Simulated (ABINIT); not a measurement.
Planning a run of ABINIT 10.8.3 on NaH (Fm-3m). The input:

```
acell 3*1.0 Angstrom
rprim 
  -0.000000000000 2.386421665200 2.386421665200
  2.386421665200 -0.000000000000 2.386421665200
  2.386421665200 2.386421665200 -0.000000000000
ntypat 2
znucl 11 1
natom 2
typat 1 2
xred 
  0.000000000000 0.000000000000 0.000000000000
  0.500000000000 0.500000000000 0.500000000000
pp_dirpath "pseudos"
pseudos "Na.upf, H.upf"
ecut 38
ngkpt 4 4 4
nshiftk 1
shiftk 0 0 0
kptopt 1
chksymbreak 0
istwfk *1
occopt 1
irdwfk 1
optdriver 4
nband 25
gwcalctyp 28
ecutsigx 38
symsigma 0
nkptgw 8
kptgw 
  0.0000000000 0.0000000000 0.0000000000
  0.2500000000 0.0000000000 0.0000000000
  0.5000000000 0.0000000000 0.0000000000
  0.2500000000 0.2500000000 0.0000000000
  0.5000000000 0.2500000000 0.0000000000
  -0.2500000000 0.2500000000 0.0000000000
  0.5000000000 0.5000000000 0.0000000000
  -0.2500000000 0.5000000000 0.2500000000
bdgw 
  1 12
  1 12
  1 12
  1 12
  1 12
  1 12
  1 12
  1 12
ecuteps 4
irdscr 1
ppmodel 1
irdqps 1
rhoqpmix 0.3
indata_prefix "in"
outdata_prefix "out"
tmpdata_prefix "tmp"
```

```sh
OMP_NUM_THREADS=1 mpirun -n 4 abinit run.abi > log
```

Estimate wall time and host memory on 4 MPI ranks of Intel Xeon Platinum 8488C (Sapphire Rapids), shared host.

It took 20 s; on shared hardware allow 9.8 s to 39 s. Peak host memory was 0.73 GiB.

[Paths, hosts, dates, memory and timing lines, banners, echoed tables and standing remarks are left out of the program output.]

[Logs are printed without paths, hosts, clocks, repeated set-up lines and the standing remarks that a program may print on its own settings, such as how far it seeks lower states.]

[Runs of the session that timed out or met a known fault of the program may be left out.]

[Hosts, paths, dates, database ids (printed as entryN), source tags and the programs' standing remarks are cut or masked in the printed files.]

[G0W0 gaps are taken among the corrected bands and points alone; a level outside them can change the order at an edge.]

[Where the unnamed code stands beside ABINIT at settings called matched, ABINIT's density can come from a denser mesh and the files from another edition; pairs whose starting gaps differed by over 0.03 eV were left out, so agreement reads better than it is.]
